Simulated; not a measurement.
# PrAl3: spectral function in the small cell's zone

How much of the parent's band structure survives the superstructure in PrAl3? Spin–orbit coupling is left out of the bands unless a step names it.

Calculated with an electronic-structure code; DFT, LDA+U, plane-wave PAW, default files, scalar-relativistic.

In doubt: a part-filled 4f shell, where there is one, can sit in one of many states, so energies may not be the lowest and differences between runs may mislead; derivatives with an open 4f shell can jump between states, which bears on forces and vibrations.

### 1. Starting point

The structure is cubic, space group Pm-3m (No. 221). The conventional cell has a = 4.380 Å, b = 4.380 Å, c = 4.380 Å, α = 90.00°, β = 90.00°, γ = 90.00°. Nearest to Pr lie 12 Al at 3.10 Å. Nearest to Al lie 8 Al at 3.10 Å and 4 Pr at 3.10 Å. Farther neighbours are not listed.

Structure file:

```cif
data_structure
_symmetry_space_group_name_H-M 'Pm-3m'
_symmetry_Int_Tables_number 221
_cell_length_a 4.3803
_cell_length_b 4.3803
_cell_length_c 4.3803
_cell_angle_alpha 90.000
_cell_angle_beta 90.000
_cell_angle_gamma 90.000
_cell_volume 84.05
loop_
_atom_site_label
_atom_site_type_symbol
_atom_site_symmetry_multiplicity
_atom_site_Wyckoff_symbol
_atom_site_fract_x
_atom_site_fract_y
_atom_site_fract_z
_atom_site_occupancy
Pr1 Pr 1 a 0.00000 0.00000 0.00000 1
Al1 Al 3 c 0.50000 0.50000 0.00000 1
```

### 2. Unfolding onto the small cell

The supercell folds the bands of 4 small cells together. Projecting each state on the small cell's wave vectors undoes that and gives the initial-state part of what angle-resolved photoemission maps, without matrix elements.

input.yaml

```yaml
crystal:
  lattice:
    - [4.380321, 0.0, 0.0]
    - [0.0, 4.380321, 0.0]
    - [0.0, 0.0, 4.380321]
  atoms:
    - { symbol: Pr, position: [0.0, 0.0, 0.0], spin: 2.0 }
    - { symbol: Al, position: [0.5, 0.5, 0.0] }
    - { symbol: Al, position: [0.5, 0.0, 0.5] }
    - { symbol: Al, position: [0.0, 0.5, 0.5] }
magnetization:
  spin_polarized: true
kpoints:
  mp_grid: { grid: [8, 8, 8] }
  band_path:
    path:
      - [[0.0, 0.0, 0.0], [0.0, 0.5, 0.0], [0.5, 0.5, 0.0], [0.0, 0.0, 0.0], [0.5, 0.5, 0.5], [0.0, 0.5, 0.0]]
      - [[0.5, 0.5, 0.5], [0.5, 0.5, 0.0]]
    npoints: 8
scf:
  occupations: { method: fermi_dirac, width: 0.05 }
  n_extra_bands: 10
hamiltonian:
  xc: lda
  pseudopotentials: { kind: paw }
  hubbard: [{ species: Pr, l: f, u_eff: 6 }]
output:
  forces: true
  stress: true
  dos:
    projected: true
    de: 0.05
    e_range: [-30, 12]
    nscf_kmesh: { grid: [12, 12, 12] }
  fatbands: true
  eigenstates:
    kpoints:
      - [0.0, 0.0, 0.0]
      - [0.0, 0.08333333, 0.0]
      - [0.0, 0.16666667, 0.0]
      - [0.0, 0.25, 0.0]
      - [0.0, 0.33333333, 0.0]
      - [0.0, 0.41666667, 0.0]
      # [... 44 more points ...]
      - [0.16666667, 0.0, 0.0]
      - [0.08333333, 0.0, 0.0]
    e_range: [-9.0, 4.0]
    unfold: { supercell_matrix: [[-1, 1, 1], [1, -1, 1], [1, 1, -1]] }
```

Command:

```
dft run input.yaml --threads 4 --pin off --max-ram 8192MiB --backend cpu --events-out ev --progress --plain --runs-dir out
```

Numbers of over 12 decimals in the logs are rounded to 6 here.

Output:

```text
Pr: projections on atomic orbitals take those of the free atom [Kr 4d10] 4f3 5s2 5p6 5d0 6s2, of charge +0.00 (hamiltonian.pseudopotentials.projection_atoms); the dataset's partial waves leave at most 1.4e-3 of an orbital's norm unspanned inside its sphere
Al: projections on atomic orbitals take those of the free atom [Ne] 3s2 3p1, of charge +0.00 (hamiltonian.pseudopotentials.projection_atoms); the dataset's partial waves leave at most 3.3e-8 of an orbital's norm unspanned inside its sphere
scf.n_extra_bands = 10 over 11 filled bands (N_el = 22.0): the run solves 21 bands
Engine: dft, x86_64-unknown-linux-gnu
Pseudopotentials: kind: paw
Pseudopotential: Pr, paw, valence charge 13, recommended cutoff 420 eV (normal), Pr.paw
Pseudopotential: Al, paw, valence charge 3, recommended cutoff 420 eV (normal), Al.paw
Functional definition: SPW92
  exchange = slater_x
  correlation = pw_c
Crystal: 4 atoms, lattice volume = 84.046 Å³
Basis set: ecut = 420 eV, 1647 PW (Γ)
Bands: 25, of which v1, the nominal top of the filled ones, is band 11 counted from 1 (10 counted from 0)
Symmetry: 48 space group operations
Space group: Pm-3m (ITA 221), of the structure as read, at distance tolerance 4.4e-5 Å
Magnetic group: BNS 221.92 (UNI 1594), of the structure as read, at distance tolerance 4.4e-5 Å
k-points: 35 of 512
Non-local potential: Pr, projectors of the file, l = 0: 3, l = 1: 2, l = 2: 2, l = 3: 3
Non-local potential: Al, projectors of the file, l = 0: 2, l = 1: 2, l = 2: 1
PAW form: soft (Blöchl's): semilocal exchange-correlation on the pseudo side does not see the compensation charge
PAW frozen core: Pr, regenerated for the run's functional, and the local potential with it (the file was generated under x = pbe(κ = 0.804, μ = 0.219515), c = pbe(β = 0.066725))
PAW frozen core: Al, regenerated for the run's functional, and the local potential with it (the file was generated under x = pbe(κ = 0.804, μ = 0.219515), c = pbe(β = 0.066725))
PAW one-centre angular grid: Pr, 590 points (default); XC on 64 Gauss nodes
PAW one-centre angular grid: Al, 110 points (default); XC on 64 Gauss nodes
Initial density: superposition of atomic densities (chi_scale 0.1, normalization cell, long waves kept (reshape's long-wave potential 0.00 eV rms))
Initial wavefunctions: pseudopotential atomic-orbital guess
Functional: x = slater, c = lda
SCF iter   1: F=—  HF=-8291.641115 eV  |F-HF|=—  |Δ(HF+E_count)|=         —  Δρ=2.91e-2 (↑2.45e-2 ↓2.91e-2)  dr2=2.49e0  dr2_m=3.50e-1  M=2.004 μB ∫|m|=2.085 μB  β_m=0.30  ethr=3.10e-3  ⟨swp⟩=6.0  Hψ=8909  notcnv=0  defer=24
preconditioner: auto → Kerker (q_TF=auto, 2.182 Å⁻¹)  [metal: Δε(μ)=0.030 eV  Ē_g=6.944 eV  σ=0.050 eV  W_gap=0.15  n_scr=18 (ndim 8)  ℏωp=15.2 eV  f_vac=0.000  D(μ)=1.96/eV (n_scr^D=18)]
spin=Collinear: Kerker preconditioning applied to the charge; magnetization (m = ρ↑ − ρ↓) channel mixes plain (no charge-response kernel on spin).
SCF iter   2: F=—  HF=-8291.266003 eV  |F-HF|=—  |Δ(HF+E_count)|=   3.75e-1  Δρ=2.05e-2 (↑1.75e-2 ↓2.05e-2)  dr2=1.25e0  dr2_m=1.73e-1  M=2.016 μB ∫|m|=2.090 μB  β_m=0.65  ethr=3.10e-3  ⟨swp⟩=1.4  Hψ=2362  notcnv=0
SCF iter   3: F=—  HF=-8290.906787 eV  |F-HF|=—  |Δ(HF+E_count)|=   3.59e-1  Δρ=2.18e-3 (↑2.18e-3 ↓1.99e-3)  dr2=2.80e-2  dr2_m=2.20e-4  M=2.047 μB ∫|m|=2.099 μB  β_m=0.72  ethr=3.10e-3  ⟨swp⟩=2.3  Hψ=3327  notcnv=0  defer=1
SCF iter   4: F=—  HF=-8290.914562 eV  |F-HF|=—  |Δ(HF+E_count)|=   7.78e-3  Δρ=1.05e-3 (↑1.05e-3 ↓8.34e-4)  dr2=2.02e-3  dr2_m=3.70e-4  M=2.066 μB ∫|m|=2.105 μB  β_m=0.77  ethr=1.27e-4  ⟨swp⟩=2.5  Hψ=3066  notcnv=0
SCF iter   5: F=—  HF=-8290.915088 eV  |F-HF|=—  |Δ(HF+E_count)|=   5.26e-4  Δρ=2.53e-4 (↑2.53e-4 ↓2.37e-4)  dr2=1.44e-4  dr2_m=2.36e-5  M=2.078 μB ∫|m|=2.112 μB  β_m=0.85  ethr=9.17e-6  ⟨swp⟩=2.4  Hψ=3304  notcnv=0
SCF iter   6: F=—  HF=-8290.915061 eV  |F-HF|=—  |Δ(HF+E_count)|=   2.68e-5  Δρ=5.06e-5 (↑4.43e-5 ↓5.06e-5)  dr2=8.82e-6  dr2_m=4.00e-7  M=2.080 μB ∫|m|=2.114 μB  β_m=0.93  ethr=6.55e-7  ⟨swp⟩=2.1  Hψ=2104  notcnv=0
Bands: 21, of which v1, the nominal top of the filled ones, is band 11 counted from 1 (10 counted from 0)
Symmetry: 16 space group operations
k-points: 75 of 512
Initial density: handed on by an earlier stage of this run
SCF iter   1: F=—  HF=-8290.977085 eV  |F-HF|=—  |Δ(HF+E_count)|=         —  Δρ=2.17e-2 (↑2.17e-2 ↓4.92e-4)  dr2=6.32e-2  dr2_m=9.39e-2  M=2.075 μB ∫|m|=2.113 μB  ethr=4.55e-6  ⟨swp⟩=8.5  Hψ=20599  notcnv=0  defer=90
iteration 1: the SCF starts in the orbital order of the open f shells that the search before it chose, by its bands or by converging an SCF in each of two, with that order's moments; no other order was found more than 0.2 meV higher (one found slightly lower counts as degenerate)
preconditioner: auto → Kerker (q_TF=auto, 2.182 Å⁻¹)  [metal: Δε(μ)=0.006 eV  Ē_g=6.214 eV  σ=0.050 eV  W_gap=0.03  n_scr=18 (ndim 8)  ℏωp=15.2 eV  f_vac=0.000  D(μ)=2.18/eV (n_scr^D=18)]
spin=Collinear: Kerker preconditioning applied to the charge; magnetization (m = ρ↑ − ρ↓) channel mixes plain (no charge-response kernel on spin).
SCF iter   2: F=—  HF=-8290.981904 eV  |F-HF|=—  |Δ(HF+E_count)|=   4.82e-3  Δρ=9.88e-4 (↑9.40e-4 ↓9.88e-4)  dr2=2.71e-3  dr2_m=1.52e-4  M=2.078 μB ∫|m|=2.115 μB  β_m=0.30  ethr=4.55e-6  ⟨swp⟩=4.1  Hψ=10369  notcnv=0
SCF iter   3: F=—  HF=-8290.981270 eV  |F-HF|=—  |Δ(HF+E_count)|=   6.34e-4  Δρ=7.02e-4 (↑5.18e-4 ↓7.02e-4)  dr2=1.05e-3  dr2_m=5.68e-5  M=2.078 μB ∫|m|=2.115 μB  β_m=0.49  ethr=4.55e-6  ⟨swp⟩=2.7  Hψ=5789  notcnv=0
SCF iter   4: F=—  HF=-8290.980963 eV  |F-HF|=—  |Δ(HF+E_count)|=   3.07e-4  Δρ=1.98e-4 (↑8.29e-5 ↓1.98e-4)  dr2=4.37e-5  dr2_m=5.05e-6  M=2.078 μB ∫|m|=2.114 μB  β_m=0.71  ethr=4.55e-6  ⟨swp⟩=2.6  Hψ=6083  notcnv=0  defer=1
SCF iter   5: F=—  HF=-8290.980954 eV  |F-HF|=—  |Δ(HF+E_count)|=   9.14e-6  Δρ=4.64e-5 (↑4.64e-5 ↓1.47e-5)  dr2=1.19e-6  dr2_m=3.93e-7  M=2.078 μB ∫|m|=2.114 μB  β_m=0.86  ethr=1.99e-7  ⟨swp⟩=2.6  Hψ=4724  notcnv=0  defer=1
SCF iter   6: F=—  HF=-8290.980958 eV  |F-HF|=—  |Δ(HF+E_count)|=   4.25e-6  Δρ=2.26e-5 (↑2.26e-5 ↓6.75e-6)  dr2=2.82e-7  dr2_m=1.29e-7  M=2.078 μB ∫|m|=2.114 μB  β_m=0.93  ethr=4.55e-10  ⟨swp⟩=6.4  Hψ=15072  notcnv=0
SCF iter   7: F=—  HF=-8290.980960 eV  |F-HF|=—  |Δ(HF+E_count)|=   1.81e-6  Δρ=8.37e-6 (↑8.37e-6 ↓4.17e-6)  dr2=6.96e-8  dr2_m=1.70e-8  M=2.078 μB ∫|m|=2.114 μB  β_m=0.96  ethr=4.55e-10  ⟨swp⟩=5.9  Hψ=13359  notcnv=0
SCF iter   8: F=-8290.980960 eV  HF=-8290.980960 eV  |F-HF|=3.62e-9  |Δ(HF+E_count)|=   2.22e-7  Δρ=1.17e-6 (↑1.12e-6 ↓1.17e-6)  dr2=7.52e-9  dr2_m=7.49e-11  M=2.078 μB ∫|m|=2.114 μB  ethr=3.16e-10  ⟨swp⟩=5.0  Hψ=12567  notcnv=0
SCF 1 converged in 8 iterations: F = -8290.980960 eV  dr2 = 7.52e-9
  greatest PAW one-centre occupation: 0.977 electrons in one spin orbital (limit 2), on the Pr atom at site 0 (counted from 0), in its partial waves of l = 0
NSCF: frozen V_eff on 50 k-points
NSCF: frozen V_eff on 196 k-points
[...]
SCF converged after 14 iterations (6 of them in the search for the orbital order of the open f shells)
Magnetization: 2.0783 μB (12.0392 up, 9.9608 down)
Absolute magnetization: 2.1104 μB (∫|ρ↑−ρ↓|, with the PAW one-centre terms)
Spin contamination: 0.0238 ħ² per cell (⟨S²⟩ above its minimum at these occupations)
Per-site moments (μB) at R_I (Å): [(1.975225, 1.277659), (0.00280845, 1.277659), (0.00280845, 1.277659), (0.013208, 1.277659)]
Free energy (F): -8290.980960 eV
Harris-Foulkes:  -8290.980960 eV  (|F-HF|=3.62e-9)
Internal energy: -8290.966561 eV  (E = F + TS)
E sigma→0 (E₀):  -8290.973760 eV
Entropy (-TS):   -0.014399 eV (-3.600 meV/atom)
Fermi energy:    9.118481 eV
--- Per-component energies (eV) ---
  E_band       = -23.396820
  E_kinetic    = 416.563510
  E_local      = -780.430429  (includes V_loc(G=0)·N_el)
  E_nonlocal   = 89.179296
  E_hartree    = 301.695991
  E_xc         = -342.247978
  E_vxc        = -335.884626  (∫ρ·V_xc dr)
  E_hubbard    = 0.275981  (on-site DFT+U / exact-exchange correction)
  E_vhub       = -5.586006  (the Hubbard potential's part of the band-sum identity)
  E_paw        = -6786.923073  (= ΣΔE_a)
  E_vpaw       = -10.630052  (= ΣTr[D̂ρ^β])
  E_aug_tail   = -0.000012  (compensation charges beyond the density's cutoff)
  E_ewald      = -1189.817490
  E_core_change = 0.737642  (= ΣΔE_core)
  E_smearing   = -0.014399  (= −TS)
  E_closure    = 0.000000  (closes the sum)
  Σ components = -8290.980960   (vs F -8290.980960, Δ=0.00e0)
--- Forces (eV/Å), atoms counted from 1 ---
  atom   1  Pr     0.00000000     0.00000000     0.00000000
  atom   2  Al     0.00000000     0.00000000     0.00000000
  atom   3  Al     0.00000000    -0.00000000     0.00000000
  atom   4  Al     0.00000000     0.00000000     0.00000000
  max |Σ_I F_I| component: 6.16e-31 eV/Å
--- Stress (GPa, compression-positive) ---
       -3.836853      -0.000000       0.000000
       -0.000000      -4.653958       0.000000
        0.000000       0.000000      -4.653958
  P = ⅓ Tr σ = -4.3816 GPa (-43.816 kbar)
--- Band table (eV; the first three rows and the last of 150) ---
  k-point 0 ↑: bands = [... 7 lower, 6.0510, 6.0641, 8.1418, 8.1418, 8.1452, 10.6286, 10.6362, 10.6362, ... 6 higher]
  k-point 1 ↑: bands = [... 7 lower, 5.6860, 6.2251, 8.0087, 8.0121, 8.2670, 10.4518, 10.5778, 10.6946, ... 6 higher]
  k-point 2 ↑: bands = [... 7 lower, 5.4156, 6.6138, 7.7040, 7.7049, 8.8689, 10.3686, 10.5833, 10.7647, ... 6 higher]
  k-point 74 ↓: bands = [... 7 lower, 5.4812, 7.9557, 7.9557, 7.9706, 12.0489, 12.3918, 12.5034, 12.5034, ... 6 higher]
Occupation matrices written to <dir>
```

The job ended after 6.8 s (4 threads of AMD EPYC 9R45, shared host; peak memory 0.84 GiB).

In the SCF lines HF is the Harris–Foulkes energy and dr2 the Hartree energy of the density residual, in eV; the loop may stop once dr2 is under the threshold and the program's other checks hold. Hψ counts applications of the Hamiltonian.

This step gave:

```
free energy                                    : -8290.9810 eV
energy at zero smearing                        : -8290.9738 eV
smearing term TS                               : 0.01440 eV
Fermi energy                                   : 9.118 eV
magnetization                                  : 2.078 μB
absolute magnetization                         : 2.110 μB
site moments                                   : 1.975, 0.002808, 0.002808, 0.01321 μB
symmetry operations                            : 16
pressure                                       : -4.382 GPa
zero of energy                                 : Fermi level
share of occupied states in no projected shell : 0.0033 of the occupied states in the window
DOS at the Fermi level                         : 1.435 states/eV/cell
```

A(k,E), total, spin up over k along the path and E. Zero: Fermi level.

Ten even steps from '_' (0.01 eV⁻¹) to '@' (1.71 eV⁻¹), each cell a mean:
```
****##%%####%%************@@##**++**##**##############****##
--::--**##**++==::::----====..::----::--........--==++----++
::::::--++****--____..----..____::::....________....--++**++
________....__::..__::....____..______::__________::......__
________..______----::____________________________....--____
__________..____..::____________________..________..::::..__
__________--==::....::--::______________..__________..__::==
__________..--**####==..__..____________--==++--::....--**==
______________..====..__________________..--..--**##@@##..__
____________________::________________________::..::::--..__
____________::::____....________________....__..__::__..----
..________::====::::::==--::..........::::----::--::....::==
----------**--====--::::::::::------::....::--::++------==--
________..::____..::..::....__________..____..--..__________
________::__________::::::________________::++--____________
________..________________________________--..______________
______::..______________..______________--..________________
______::______________..::::__________..::__________________
____::::__________________--__________--____________________
____--______________________==______..::____________________
__--::______________________::--__..==______________________
++--__________________________--**++..______________________
```
Columns: k along the path (Å⁻¹) from 0 to 6.44 (not evenly spaced); rows upwards: E (eV) from -8.70 to 2.56.

A(k,E), total, spin dn over k along the path and E. Zero: Fermi level.

Values in eV⁻¹, 12 rows by 16 columns, each cell a mean:
```
0.27 0.43 0.77 0.81 0.20 0.26 0.49 0.37 0.22 0.23 0.27 0.07 0.08 0.52 0.34 0.70
0.14 0.22 0.65 0.44 0.22 0.28 0.43 0.07 0.13 0.14 0.21 0.03 0.03 0.30 0.61 0.52
0.02 0.04 0.23 0.08 0.38 0.37 0.07 0.08 0.04 0.03 0.16 0.03 0.04 0.24 0.36 0.10
0.11 0.02 0.15 0.72 0.45 0.51 0.36 0.08 0.09 0.09 0.16 0.28 0.23 0.17 0.30 0.69
0.04 0.07 0.06 0.17 0.83 0.51 0.05 0.08 0.05 0.04 0.08 0.47 0.58 0.88 1.08 0.32
0.02 0.01 0.03 0.32 0.11 0.24 0.09 0.03 0.02 0.03 0.07 0.10 0.18 0.28 0.25 0.44
0.02 0.01 0.13 0.34 0.28 0.09 0.18 0.04 0.03 0.03 0.05 0.16 0.16 0.20 0.03 0.18
0.01 0.02 0.28 0.03 0.09 0.31 0.35 0.07 0.01 0.01 0.03 0.24 0.51 0.05 0.04 0.03
0.01 0.05 0.30 0.01 0.01 0.04 0.06 0.02 0.01 0.01 0.05 0.39 0.14 0.09 0.05 0.01
0.01 0.25 0.05 0.01 0.01 0.06 0.31 0.20 0.01 0.01 0.31 0.10 0.03 0.10 0.06 0.01
0.06 0.39 0.04 0.01 0.04 0.03 0.03 0.45 0.06 0.09 0.37 0.01 0.01 0.01 0.04 0.01
0.66 0.13 0.03 0.05 0.03 0.01 0.01 0.10 0.67 0.65 0.04 0.01 0.00 0.01 0.01 0.05
```
Columns: k along the path (Å⁻¹) from 0 to 6.44 (not evenly spaced); rows upwards: E (eV) from -8.70 to 2.56.

The electronic bands at the labelled points (eV, zero at the Fermi level; # counts the bands kept):

```csv
point,up #7,up #8,up #9,up #10,down #5,down #6,down #7,down #8
Γ,-0.97,-0.97,1.51,1.52,-0.92,-0.91,1.75,1.75
halfway,-1.41,-0.25,1.25,1.47,-1.31,-0.16,1.28,1.45
X,-1.73,0.10,1.38,1.64,-1.58,-0.42,1.58,1.60
halfway,-1.43,-0.09,0.96,1.30,-1.29,0.01,1.13,1.16
M,-0.81,-0.80,1.05,1.26,-0.66,-0.61,1.10,1.32
halfway,-1.31,0.05,0.06,1.01,-1.22,0.03,0.16,1.17
Γ,-0.97,-0.97,1.51,1.52,-0.92,-0.91,1.75,1.75
halfway,-1.13,-1.09,0.99,1.89,-1.03,-0.98,1.08,2.18
R,-1.27,-1.27,-1.25,2.21,-1.16,-1.16,-1.15,2.93
halfway,-1.71,-1.60,-0.04,2.15,-1.64,-1.48,0.06,2.92
X,-1.73,0.10,1.38,1.64,-1.58,-0.42,1.58,1.60
jump to R,-1.27,-1.27,-1.25,2.21,-1.16,-1.16,-1.15,2.93
halfway,-1.86,-1.12,-1.10,2.15,-1.85,-0.99,-0.98,3.14
M,-0.81,-0.80,1.05,1.26,-0.66,-0.61,1.10,1.32
```

Of the projections kept (Pr s, Pr d, Pr f, Al s, Al p, not projected), the largest for each band there; the rest of the weight can lie on other orbitals:

```csv
point,up #7,up #8,up #9,up #10,down #5,down #6,down #7,down #8
Γ,Al p 0.93,Al p 0.93,Pr d 0.94,Pr d 0.94,Al p 0.93,Al p 0.93,Pr d 0.93,Pr d 0.93
X,Pr d 0.71,Al s 0.94,Al p 0.63,Al p 0.72,Pr d 0.70,Al s 0.90,Al p 0.79,Al p 0.82
M,Pr d 0.60,Pr d 0.60,Al p 0.81,Al p 0.59,Pr d 0.58,Pr d 0.57,Al p 0.87,Al p 0.58
Γ,Al p 0.93,Al p 0.93,Pr d 0.94,Pr d 0.94,Al p 0.93,Al p 0.93,Pr d 0.93,Pr d 0.93
R,Al p 0.91,Al p 0.91,Al p 0.91,Pr f 0.99,Al p 0.91,Al p 0.91,Al p 0.91,Pr s 0.96
X,Pr d 0.71,Al s 0.94,Al p 0.63,Al p 0.72,Pr d 0.70,Al s 0.90,Al p 0.79,Al p 0.82
```

Peaks of A(k,E) at the labelled points: for each region the eleven nearest the zero at most, each over 6 % of that point's highest, and the highest may be left out; weight and spread sum the levels within three half widths or 0.3 eV, so near peaks share levels. Peaks of the spectral function:

```csv
point,weight on,E (eV),A (1/eV),weight near the peak,rms spread of levels (eV)
Γ,total,-8.6,3.478,1.678,0.023
Γ,total,-3.72,0.973,0.453,0
Γ,total,-0.94,0.639,0.302,0.027
Γ,total,1.54,1.191,0.963,0.167
Γ,total,1.78,1.258,0.963,0.167
Γ,total,2.54,1.91,1.285,0.136
X,total,-3.72,1.223,0.509,0
X,total,-3.02,2.666,1.315,0.043
X,total,-0.94,3.935,1.898,0.027
X,total,1.56,2.648,2.041,0.152
X,total,1.74,2.845,2.041,0.152
X,total,2.48,2.54,1.969,0.174
U,total,-7.48,0.303,0.143,0.028
U,total,-4,1.252,1.001,0.214
U,total,-3.66,0.99,0.939,0.21
U,total,-1.36,4.108,2.683,0.108
U,total,0.04,2.287,1.048,0.02
U,total,1.04,0.262,0.08,0.08
U,total,2.14,1.026,0.996,0.173
U,total,2.48,1.771,1.576,0.242
K,total,-7.48,0.303,0.143,0.028
K,total,-4,1.252,1.001,0.214
K,total,-3.66,0.99,0.939,0.21
K,total,-1.36,4.108,2.683,0.108
K,total,0.04,2.287,1.048,0.02
K,total,1.04,0.262,0.08,0.08
K,total,2.14,1.026,0.996,0.173
K,total,2.48,1.771,1.576,0.242
L,total,-4.88,3.085,1.5,0.031
L,total,-3.62,2.164,1,0.014
L,total,-1.22,2.852,1.5,0.053
L,total,2.38,1.72,1.5,0.196
W,total,-6.58,0.329,0.348,0.181
W,total,-6.24,0.508,0.348,0.181
W,total,-3.66,1.122,0.506,0
W,total,-1.74,5.466,2.864,0.055
W,total,-0.48,2.162,0.987,0.022
W,total,1.6,2.816,1.585,0.156
W,total,2,1.928,2.252,0.297
```

(Continued in part 2 of 2.)

[Logs are printed without paths, hosts, clocks, repeated set-up lines and the standing remarks that a program may print on its own settings, such as how far it seeks lower states.]

[Hosts, paths, dates, database ids (printed as entryN), source tags and the programs' standing remarks are cut or masked in the printed files.]

[Maps of the electrostatic potential energy from the program leave out the sawtooth potential of an applied field or a dipole correction, so their vacuum need not be flat; work functions include it.]
